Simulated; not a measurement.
## Fermi-contact shifts in LiMnPO4

Aim: the shifts that the unpaired electrons of Mn give to the NMR lines of 7Li, 31P and 17O in LiMnPO4 at 298 K.

Program: an electronic-structure code. Level of theory: DFT, PBEsol+U, plane-wave PAW, default files (PAW set soft_2), collinear spin, scalar-relativistic. Results are calculated unless marked as measured.

## 1. Set-up

It takes space group Pna2_1 (No. 33, orthorhombic). The conventional cell has a = 10.293 Å, b = 5.115 Å, c = 6.904 Å, α = 90.00°, β = 90.00°, γ = 90.00°. Nearest to Mn lie 4 O at 2.07 to 2.08 Å. P has 4 O at 1.55 Å nearest. Nearest to O lie 1 P at 1.55 Å and 1 Li at 2.02 Å and 1 Mn at 2.07 Å. Nearest to O lie 1 P at 1.55 Å and 1 Li at 1.98 Å and 1 Mn at 2.08 Å. Nearest to O lie 1 P at 1.55 Å and 1 Li at 1.99 Å and 1 Mn at 2.07 Å. O has 1 P at 1.55 Å and 1 Li at 2.01 Å and 1 Mn at 2.07 Å nearest. Farther neighbours and most contacts between anions are not listed.

The cell is a computed entry of the Materials Project; it need not be the form that is stable at ambient conditions. The atoms were relaxed beforehand at this level of theory at fixed cell, with all moments parallel.

## 2. Saturated spin state

With all Mn moments parallel, the spin density at each nucleus is that of the fully magnetised paramagnet. A Hubbard U holds the open shell closer to the ion than the plain functional does, which changes how much spin reaches the ligands.

File input.yaml:

```yaml
crystal:
  lattice:
    - [10.29321, 0.0, 0.0]
    - [0.0, 5.114926, 0.0]
    - [0.0, 0.0, 6.904496]
  atoms:
    - { symbol: Mn, position: [0.8468216265, 0.3031450288, 0.212731007], spin: 5.0 }
    - { symbol: Mn, position: [0.6531783735, 0.8031450288, 0.712731007], spin: 5.0 }
    - { symbol: Mn, position: [0.3468216265, 0.1968549712, 0.212731007], spin: 5.0 }
    - { symbol: Mn, position: [0.1531783735, 0.6968549712, 0.712731007], spin: 5.0 }
    - { symbol: P, position: [0.0974191262, 0.1941719595, 0.9632685075] }
    - { symbol: P, position: [0.4025808738, 0.6941719595, 0.4632685075] }
    - { symbol: P, position: [0.5974191262, 0.3058280405, 0.9632685075] }
    - { symbol: P, position: [0.9025808738, 0.8058280405, 0.4632685075] }
    - { symbol: O, position: [0.664376581, 0.1969438051, 0.7783310376] }
    - { symbol: O, position: [0.6588457358, 0.1814546463, 0.1468980834] }
    - { symbol: O, position: [0.6203938324, 0.6059939746, 0.9691703725] }
    - { symbol: O, position: [0.5495430871, 0.7595891753, 0.4582499796] }
    - { symbol: O, position: [0.4504569129, 0.2404108247, 0.9582499796] }
    - { symbol: O, position: [0.3796061676, 0.3940060254, 0.4691703725] }
    - { symbol: O, position: [0.3411542642, 0.8185453537, 0.6468980834] }
    - { symbol: O, position: [0.335623419, 0.8030561949, 0.2783310376] }
    - { symbol: O, position: [0.164376581, 0.3030561949, 0.7783310376] }
    - { symbol: O, position: [0.1588457358, 0.3185453537, 0.1468980834] }
    - { symbol: O, position: [0.1203938324, 0.8940060254, 0.9691703725] }
    - { symbol: O, position: [0.0495430871, 0.7404108247, 0.4582499796] }
    - { symbol: O, position: [0.835623419, 0.6969438051, 0.2783310376] }
    - { symbol: O, position: [0.8411542642, 0.6814546463, 0.6468980834] }
    - { symbol: O, position: [0.8796061676, 0.1059939746, 0.4691703725] }
    - { symbol: O, position: [0.9504569129, 0.2595891753, 0.9582499796] }
    - { symbol: Li, position: [0.8481548836, 0.3046978896, 0.7131750125] }
    - { symbol: Li, position: [0.6518451164, 0.8046978896, 0.2131750125] }
    - { symbol: Li, position: [0.3481548836, 0.1953021104, 0.7131750125] }
    - { symbol: Li, position: [0.1518451164, 0.6953021104, 0.2131750125] }
magnetization:
  spin_polarized: true
kpoints:
  mp_grid: { grid: [3, 5, 4] }
scf:
  lower_state_search: "off"
  occupations: { method: fermi_dirac, width: 0.02 }
hamiltonian:
  xc: pbesol
  hubbard: [{ species: Mn, l: d, u_eff: 3.9 }]
output:
  efg:
    contact_densities: true
    quadrupole_moments_barn: { Mn: 0.33, O: -0.02558, Li: -0.0401 }
  forces: false
  write_density: true
  write_potential: true
  elf: true
  volumetric_format: npy
```

Run with:

```
$ dft run input.yaml --threads 4 --pin off --max-ram 16384MiB --backend cpu --events-out ev --progress --plain --runs-dir out
```

Numbers of over 12 decimals in the logs are rounded to 6 here.

The log of the run:

```text
[a pick of lines, long numbers rounded; other set-up, energy and force rows are left out]
Functional definition: PBEsol
Crystal: 28 atoms, lattice volume = 363.515 Å³
Basis set: ecut = 420 eV, 7141 PW (Γ)
Symmetry: 4 space group operations
Magnetic group: BNS 33.144 (UNI 242), of the structure as read, at distance tolerance 7.1e-5 Å
k-points: 18 of 60 (time reversal used)
Functional: x = pbesol(κ = 0.804, μ = 0.123457), c = pbesol(β = 0.046)
SCF iter   1: F=—  HF=-28263.785586 eV  |F-HF|=—  |Δ(HF+E_count)|=         —  Δρ=1.36e-1 (↑8.04e-2 ↓1.36e-1)  dr2=1.82e2  dr2_m=4.64e0  M=19.390 μB ∫|m|=19.390 μB  β_m=0.30  ethr=3.10e-3  ⟨swp⟩=6.8  Hψ=20940  notcnv=0  defer=151
preconditioner: auto → Kerker (q_TF=auto, 2.444 Å⁻¹)  [metal: Δε(μ)=0.005 eV  Ē_g=14.045 eV  σ=0.020 eV  W_gap=0.07  n_scr=86 (ndim 8)  ℏωp=23.7 eV  f_vac=0.051  D(μ)=19.47/eV (n_scr^D=188)]
SCF iter   2: F=—  HF=-28241.897473 eV  |F-HF|=—  |Δ(HF+E_count)|=    2.19e1  Δρ=3.36e-2 (↑3.36e-2 ↓3.13e-2)  dr2=1.93e1  dr2_m=1.39e-1  M=20.000 μB ∫|m|=20.003 μB  β_m=0.30  ethr=3.10e-3  ⟨swp⟩=3.6  Hψ=10870  notcnv=0  defer=919
preconditioner: auto → Resta (q_TF=auto, 2.444 Å⁻¹)  ε∞=3.7  [insulator: Δε(μ)=3.659 eV  Ē_g=14.533 eV  σ=0.020 eV  W_gap=1.00  n_scr=86 (ndim 8)  ℏωp=23.7 eV  f_vac=0.050  D(μ)=0.00/eV (n_scr^D=0)  ε∞_Penn≈3.7]
SCF iter   3: F=—  HF=-28237.932084 eV  |F-HF|=—  |Δ(HF+E_count)|=    3.97e0  Δρ=1.96e-2 (↑1.96e-2 ↓1.78e-2)  dr2=6.56e0  dr2_m=6.96e-2  M=20.000 μB ∫|m|=20.007 μB  β_m=0.30  ethr=3.10e-3  ⟨swp⟩=2.5  Hψ=7706  notcnv=0  defer=919
SCF iter   4: F=—  HF=-28236.927644 eV  |F-HF|=—  |Δ(HF+E_count)|=    1.00e0  Δρ=1.38e-2 (↑1.38e-2 ↓1.31e-2)  dr2=2.89e0  dr2_m=3.83e-2  M=20.000 μB ∫|m|=20.012 μB  β_m=0.61  ethr=3.10e-3  ⟨swp⟩=2.2  Hψ=5668  notcnv=0  defer=913
SCF iter   5: F=—  HF=-28236.578439 eV  |F-HF|=—  |Δ(HF+E_count)|=   3.49e-1  Δρ=2.92e-3 (↑2.61e-3 ↓2.92e-3)  dr2=1.46e-1  dr2_m=3.46e-3  M=20.000 μB ∫|m|=20.034 μB  β_m=0.69  ethr=1.54e-3  ⟨swp⟩=3.8  Hψ=7940  notcnv=0  defer=891
SCF iter   6: F=—  HF=-28236.633135 eV  |F-HF|=—  |Δ(HF+E_count)|=   5.47e-2  Δρ=2.38e-3 (↑2.38e-3 ↓1.13e-3)  dr2=3.62e-2  dr2_m=2.25e-3  M=20.000 μB ∫|m|=20.045 μB  β_m=0.76  ethr=7.77e-5  ⟨swp⟩=3.2  Hψ=8279  notcnv=0  defer=893
SCF iter   7: F=—  HF=-28236.646517 eV  |F-HF|=—  |Δ(HF+E_count)|=   1.34e-2  Δρ=7.32e-4 (↑7.32e-4 ↓3.55e-4)  dr2=3.36e-3  dr2_m=2.81e-4  M=20.000 μB ∫|m|=20.047 μB  β_m=0.78  ethr=1.92e-5  ⟨swp⟩=3.3  Hψ=8215  notcnv=0  defer=891
SCF iter   8: F=—  HF=-28236.649522 eV  |F-HF|=—  |Δ(HF+E_count)|=   3.01e-3  Δρ=2.63e-4 (↑2.35e-4 ↓2.63e-4)  dr2=1.15e-3  dr2_m=4.49e-6  M=20.000 μB ∫|m|=20.048 μB  β_m=0.85  ethr=1.79e-6  ⟨swp⟩=2.6  Hψ=7920  notcnv=0  defer=889
SCF iter   9: F=—  HF=-28236.650827 eV  |F-HF|=—  |Δ(HF+E_count)|=   1.30e-3  Δρ=1.58e-4 (↑1.09e-4 ↓1.58e-4)  dr2=2.23e-4  dr2_m=3.42e-6  M=20.000 μB ∫|m|=20.047 μB  β_m=0.79  ethr=6.10e-7  ⟨swp⟩=2.1  Hψ=6969  notcnv=0  defer=889
SCF iter  10: F=—  HF=-28236.650942 eV  |F-HF|=—  |Δ(HF+E_count)|=   1.15e-4  Δρ=5.27e-5 (↑5.27e-5 ↓3.00e-5)  dr2=1.15e-5  dr2_m=3.80e-6  M=20.000 μB ∫|m|=20.047 μB  β_m=0.89  ethr=1.18e-7  ⟨swp⟩=2.1  Hψ=6546  notcnv=0  defer=889
SCF iter  11: F=—  HF=-28236.651335 eV  |F-HF|=—  |Δ(HF+E_count)|=   3.93e-4  Δρ=2.04e-5 (↑1.99e-5 ↓2.04e-5)  dr2=4.56e-6  dr2_m=1.75e-8  M=20.000 μB ∫|m|=20.047 μB  β_m=0.76  ethr=6.14e-9  ⟨swp⟩=2.2  Hψ=7087  notcnv=0  defer=889
SCF iter  12: F=—  HF=-28236.651335 eV  |F-HF|=—  |Δ(HF+E_count)|=   8.56e-9  Δρ=6.72e-6 (↑6.39e-6 ↓6.72e-6)  dr2=4.66e-7  dr2_m=3.74e-8  M=20.000 μB ∫|m|=20.047 μB  β_m=0.86  ethr=2.42e-9  ⟨swp⟩=2.0  Hψ=6429  notcnv=0  defer=889
iter 13 met the thresholds in force, and the SCF goes on: an eigenvalue changes by 0.17 meV, over its tolerance of 0.07 meV (output.eigenvalues, Limitations)
SCF iter  13: F=-28236.651336 eV  HF=-28236.651336 eV  |F-HF|=6.20e-8  |Δ(HF+E_count)|=   7.65e-7  Δρ=3.45e-6 (↑3.45e-6 ↓1.60e-6)  dr2=5.79e-8  dr2_m=7.45e-9  M=20.000 μB ∫|m|=20.047 μB  β_m=0.89  ethr=5.32e-11  ⟨swp⟩=14.4  Hψ=25030  notcnv=0
SCF iter  14: F=-28236.651336 eV  HF=-28236.651336 eV  |F-HF|=5.46e-11  |Δ(HF+E_count)|=   9.18e-8  Δρ=1.43e-6 (↑1.43e-6 ↓6.19e-7)  dr2=9.43e-9  dr2_m=8.91e-10  M=20.000 μB ∫|m|=20.047 μB  ethr=3.08e-11  ⟨swp⟩=1.9  Hψ=14158  notcnv=0
SCF 1 converged in 14 iterations: F = -28236.651336 eV  dr2 = 9.43e-9
SCF converged after 14 iterations
an eigenvalue changed by more than its tolerance at an iteration that met the thresholds in force, so the SCF went on 1 time: the last check found none over its tolerance
Magnetization: 20.0000 μB (104.0000 up, 84.0000 down)
Absolute magnetization: 20.0500 μB (∫|ρ↑−ρ↓|, with the PAW one-centre terms)
[...]
electrostatic potential = -619.133216 V   contact ρ = 2142.511956 e/Å³   contact ρ_s (e/Å³): all electrons +0.302660, valence +0.345333
  atom  11  O  V_zz =    +8.466532   η = 0.4794   by run symmetry: allowed   C_q = -5.2367 MHz
            electrostatic potential = -619.082255 V   contact ρ = 2142.288381 e/Å³   contact ρ_s (e/Å³): all electrons +0.230077, valence +0.266223
  atom  12  O  V_zz =    +8.564730   η = 0.5102   by run symmetry: allowed   C_q = -5.2975 MHz
            electrostatic potential = -619.077087 V   contact ρ = 2142.262241 e/Å³   contact ρ_s (e/Å³): all electrons +0.223035, valence +0.255635
  atom  13  O  V_zz =    +8.564730   η = 0.5102   by run symmetry: allowed   C_q = -5.2975 MHz
            electrostatic potential = -619.077087 V   contact ρ = 2142.262241 e/Å³   contact ρ_s (e/Å³): all electrons +0.223035, valence +0.255635
  atom  14  O  V_zz =    +8.466532   η = 0.4794   by run symmetry: allowed   C_q = -5.2367 MHz
            electrostatic potential = -619.082255 V   contact ρ = 2142.288381 e/Å³   contact ρ_s (e/Å³): all electrons +0.230077, valence +0.266223
  atom  15  O  V_zz =    +8.136953   η = 0.4365   by run symmetry: allowed   C_q = -5.0329 MHz
            electrostatic potential = -619.133216 V   contact ρ = 2142.511956 e/Å³   contact ρ_s (e/Å³): all electrons +0.302660, valence +0.345333
  atom  16  O  V_zz =    +8.274722   η = 0.4347   by run symmetry: allowed   C_q = -5.1181 MHz
            electrostatic potential = -619.102912 V   contact ρ = 2142.468901 e/Å³   contact ρ_s (e/Å³): all electrons +0.286181, valence +0.325377
  atom  17  O  V_zz =    +8.274722   η = 0.4347   by run symmetry: allowed   C_q = -5.1181 MHz
            electrostatic potential = -619.102912 V   contact ρ = 2142.468901 e/Å³   contact ρ_s (e/Å³): all electrons +0.286181, valence +0.325377
  atom  18  O  V_zz =    +8.136953   η = 0.4365   by run symmetry: allowed   C_q = -5.0329 MHz
            electrostatic potential = -619.133216 V   contact ρ = 2142.511956 e/Å³   contact ρ_s (e/Å³): all electrons +0.302660, valence +0.345333
  atom  19  O  V_zz =    +8.466532   η = 0.4794   by run symmetry: allowed   C_q = -5.2367 MHz
            electrostatic potential = -619.082255 V   contact ρ = 2142.288381 e/Å³   contact ρ_s (e/Å³): all electrons +0.230077, valence +0.266223
  atom  20  O  V_zz =    +8.564730   η = 0.5102   by run symmetry: allowed   C_q = -5.2975 MHz
            electrostatic potential = -619.077087 V   contact ρ = 2142.262241 e/Å³   contact ρ_s (e/Å³): all electrons +0.223035, valence +0.255635
  atom  21  O  V_zz =    +8.274722   η = 0.4347   by run symmetry: allowed   C_q = -5.1181 MHz
            electrostatic potential = -619.102912 V   contact ρ = 2142.468901 e/Å³   contact ρ_s (e/Å³): all electrons +0.286181, valence +0.325377
  atom  22  O  V_zz =    +8.136953   η = 0.4365   by run symmetry: allowed   C_q = -5.0329 MHz
            electrostatic potential = -619.133216 V   contact ρ = 2142.511956 e/Å³   contact ρ_s (e/Å³): all electrons +0.302660, valence +0.345333
  atom  23  O  V_zz =    +8.466532   η = 0.4794   by run symmetry: allowed   C_q = -5.2367 MHz
            electrostatic potential = -619.082255 V   contact ρ = 2142.288381 e/Å³   contact ρ_s (e/Å³): all electrons +0.230077, valence +0.266223
  atom  24  O  V_zz =    +8.564730   η = 0.5102   by run symmetry: allowed   C_q = -5.2975 MHz
            electrostatic potential = -619.077087 V   contact ρ = 2142.262241 e/Å³   contact ρ_s (e/Å³): all electrons +0.223035, valence +0.255635
  atom  25  Li V_zz =    +0.060155   η = 0.8723   by run symmetry: allowed   C_q = -0.0583 MHz
            electrostatic potential = -167.633090 V   contact ρ = 92.982843 e/Å³   contact ρ_s (e/Å³): all electrons +0.005263, valence +0.005230
  atom  26  Li V_zz =    +0.060155   η = 0.8723   by run symmetry: allowed   C_q = -0.0583 MHz
            electrostatic potential = -167.633090 V   contact ρ = 92.982843 e/Å³   contact ρ_s (e/Å³): all electrons +0.005263, valence +0.005230
  atom  27  Li V_zz =    +0.060155   η = 0.8723   by run symmetry: allowed   C_q = -0.0583 MHz
            electrostatic potential = -167.633090 V   contact ρ = 92.982843 e/Å³   contact ρ_s (e/Å³): all electrons +0.005263, valence +0.005230
  atom  28  Li V_zz =    +0.060155   η = 0.8723   by run symmetry: allowed   C_q = -0.0583 MHz
            electrostatic potential = -167.633090 V   contact ρ = 92.982843 e/Å³   contact ρ_s (e/Å³): all electrons +0.005263, valence +0.005230
--- Band table (eV; the first three rows and the last of 36) ---
  k-point 0 ↑: bands = ["-75.7285", "-75.7285", "-75.7285", "-75.7285", "-44.6479", "-44.6479", "-44.6479", "-44.6479", "-44.6067", "-44.6067", "-44.6067", "-44.6067", "-44.5785", "-44.5785", "-44.5784", "-44.5784", "-38.4211", "-38.4210", "-38.4209", "-38.4209", "-16.6335", "-16.5474", "-16.5440", "-16.5187", "-14.1556", "-14.1116", "-14.0853", "-14.0700", "-14.0591", "-14.0571", "-14.0030", "-13.9948", "-13.9909",  [...]
  k-point 1 ↑: bands = ["-75.7285", "-75.7285", "-75.7285", "-75.7285", "-44.6479", "-44.6479", "-44.6479", "-44.6479", "-44.6067", "-44.6067", "-44.6067", "-44.6067", "-44.5785", "-44.5785", "-44.5785", "-44.5784", "-38.4211", "-38.4210", "-38.4209", "-38.4209", "-16.6171", "-16.5466", "-16.5442", "-16.5360", "-14.1542", "-14.1144", "-14.1025", "-14.0642", "-14.0605", "-14.0341", "-14.0045", "-14.0037", "-13.9899",  [...]
  k-point 2 ↑: bands = ["-75.7285", "-75.7285", "-75.7285", "-75.7285", "-44.6479", "-44.6479", "-44.6479", "-44.6479", "-44.6067", "-44.6067", "-44.6067", "-44.6067", "-44.5785", "-44.5785", "-44.5785", "-44.5785", "-38.4209", "-38.4209", "-38.4209", "-38.4209", "-16.5770", "-16.5770", "-16.5451", "-16.5451", "-14.1428", "-14.1428", "-14.0822", "-14.0822", "-14.0346", "-14.0346", "-14.0122", "-14.0122", "-13.9804",  [...]
  k-point 17 ↓: bands = ["-70.7608", "-70.7608", "-70.7608", "-70.7608", "-39.7729", "-39.7729", "-39.7728", "-39.7728", "-39.7259", "-39.7259", "-39.7257", "-39.7257", "-39.6953", "-39.6953", "-39.6953", "-39.6953", "-38.4195", "-38.4195", "-38.4194", "-38.4194", "-16.4663", "-16.4663", "-16.4481", "-16.4481", "-14.0505", "-14.0505", "-14.0326", "-14.0326", "-13.9674", "-13.9674", "-13.9481", "-13.9481", "-13.9114", [...]
Occupation matrices written to <dir>
[key lines of the parts left out:]
Free energy (F): -28236.651336 eV
Fermi energy:    5.762049 eV
```

Run time: 46 s. Hardware: 4 threads of Intel Xeon 6975P-C (Granite Rapids), shared host; peak memory 2.3 GiB.

The cell holds 20.00 μB on 4 Mn, so S = 2.50. The contact field is B = (2μ₀/3) μB ρ_s, 7.769 T for 1 e/Å³, and A_iso = γB/(2πS) sums over all ions. The valence part leaves out the polarisation of the shells that the files keep in the core (H has none; for Li and Na most or all inner electrons count as valence):

| site | atom | atoms in cell | links to Mn | field (T) | valence part (T) | A_iso (MHz) |
| --- | --- | --- | --- | --- | --- | --- |
| Li | 25 | 4 | 4 Mn through links of 106° (2) and 116° (2) | 0.0409 | 0.0406 | 0.271 |
| P | 5 | 4 | 4 Mn through links of 116 to 121° (4) | 3.02 | 2.96 | 20.9 |
| O(1) | 9 | 4 | bonded to 1 Mn at 2.07 Å | 2.22 | 2.53 | -5.14 |
| O(2) | 10 | 4 | bonded to 1 Mn at 2.08 Å | 2.35 | 2.68 | -5.43 |
| O(3) | 11 | 4 | bonded to 1 Mn at 2.07 Å | 1.79 | 2.07 | -4.13 |
| O(4) | 12 | 4 | bonded to 1 Mn at 2.07 Å | 1.73 | 1.99 | -4.00 |

Spin density in the ac plane at fractional y = 0.181, with atoms of Mn and P and O and Li within 0.2 Å of it.

Values in e/Å³, 10 rows by 16 columns, each cell a mean:
```
0.0 0.0 0.0 0.0 0.0 0.0 0.0 0.0 0.0 0.0 0.0 0.0 0.0 0.0 0.0 0.0
0.0 0.0 0.0 0.0 0.0 0.0 0.0 0.0 0.0 0.0 0.0 0.0 0.0 0.0 0.0 0.0
0.0 0.0 0.0 0.0 0.0 0.0 0.0 0.0 0.0 0.0 0.0 0.0 0.0 0.0 0.0 0.0
0.0 0.0 0.0 0.0 0.0 0.0 0.0 0.0 0.0 0.0 0.0 0.0 0.0 0.0 0.0 0.0
0.0 0.0 0.0 0.0 0.0 0.0 0.0 0.0 0.0 0.0 0.0 0.0 0.0 0.0 0.0 0.0
0.0 0.0 0.0 0.0 0.0 0.0 0.0 0.0 0.0 0.0 0.0 0.0 0.0 0.0 0.0 0.0
0.0 0.0 0.0 0.0 0.1 0.5 0.3 0.0 0.0 0.0 0.0 0.0 0.0 0.1 0.1 0.0
0.0 0.0 0.0 0.0 0.6 4.9 2.0 0.1 0.0 0.0 0.0 0.0 0.2 0.8 0.4 0.1
0.0 0.0 0.0 0.0 0.3 1.9 0.8 0.1 0.0 0.0 0.0 0.0 0.1 0.4 0.2 0.0
0.0 0.0 0.0 0.0 0.0 0.1 0.0 0.0 0.0 0.0 0.0 0.0 0.0 0.0 0.0 0.0
```
Columns run along a (10.3 Å), rows up along c (6.9 Å). Atoms in or near the plane, at fractional coordinates: Mn at (0.35, 0.21), P at (0.10, 0.96), O at (0.66, 0.78), O at (0.66, 0.15), Li at (0.35, 0.71).

(Continued in part 2 of 2.)

[Logs are printed without paths, hosts, clocks, repeated set-up lines and the standing remarks that a program may print on its own settings, such as how far it seeks lower states.]

[Hosts, paths, dates, database ids (printed as entryN), source tags and the programs' standing remarks are cut or masked in the printed files.]
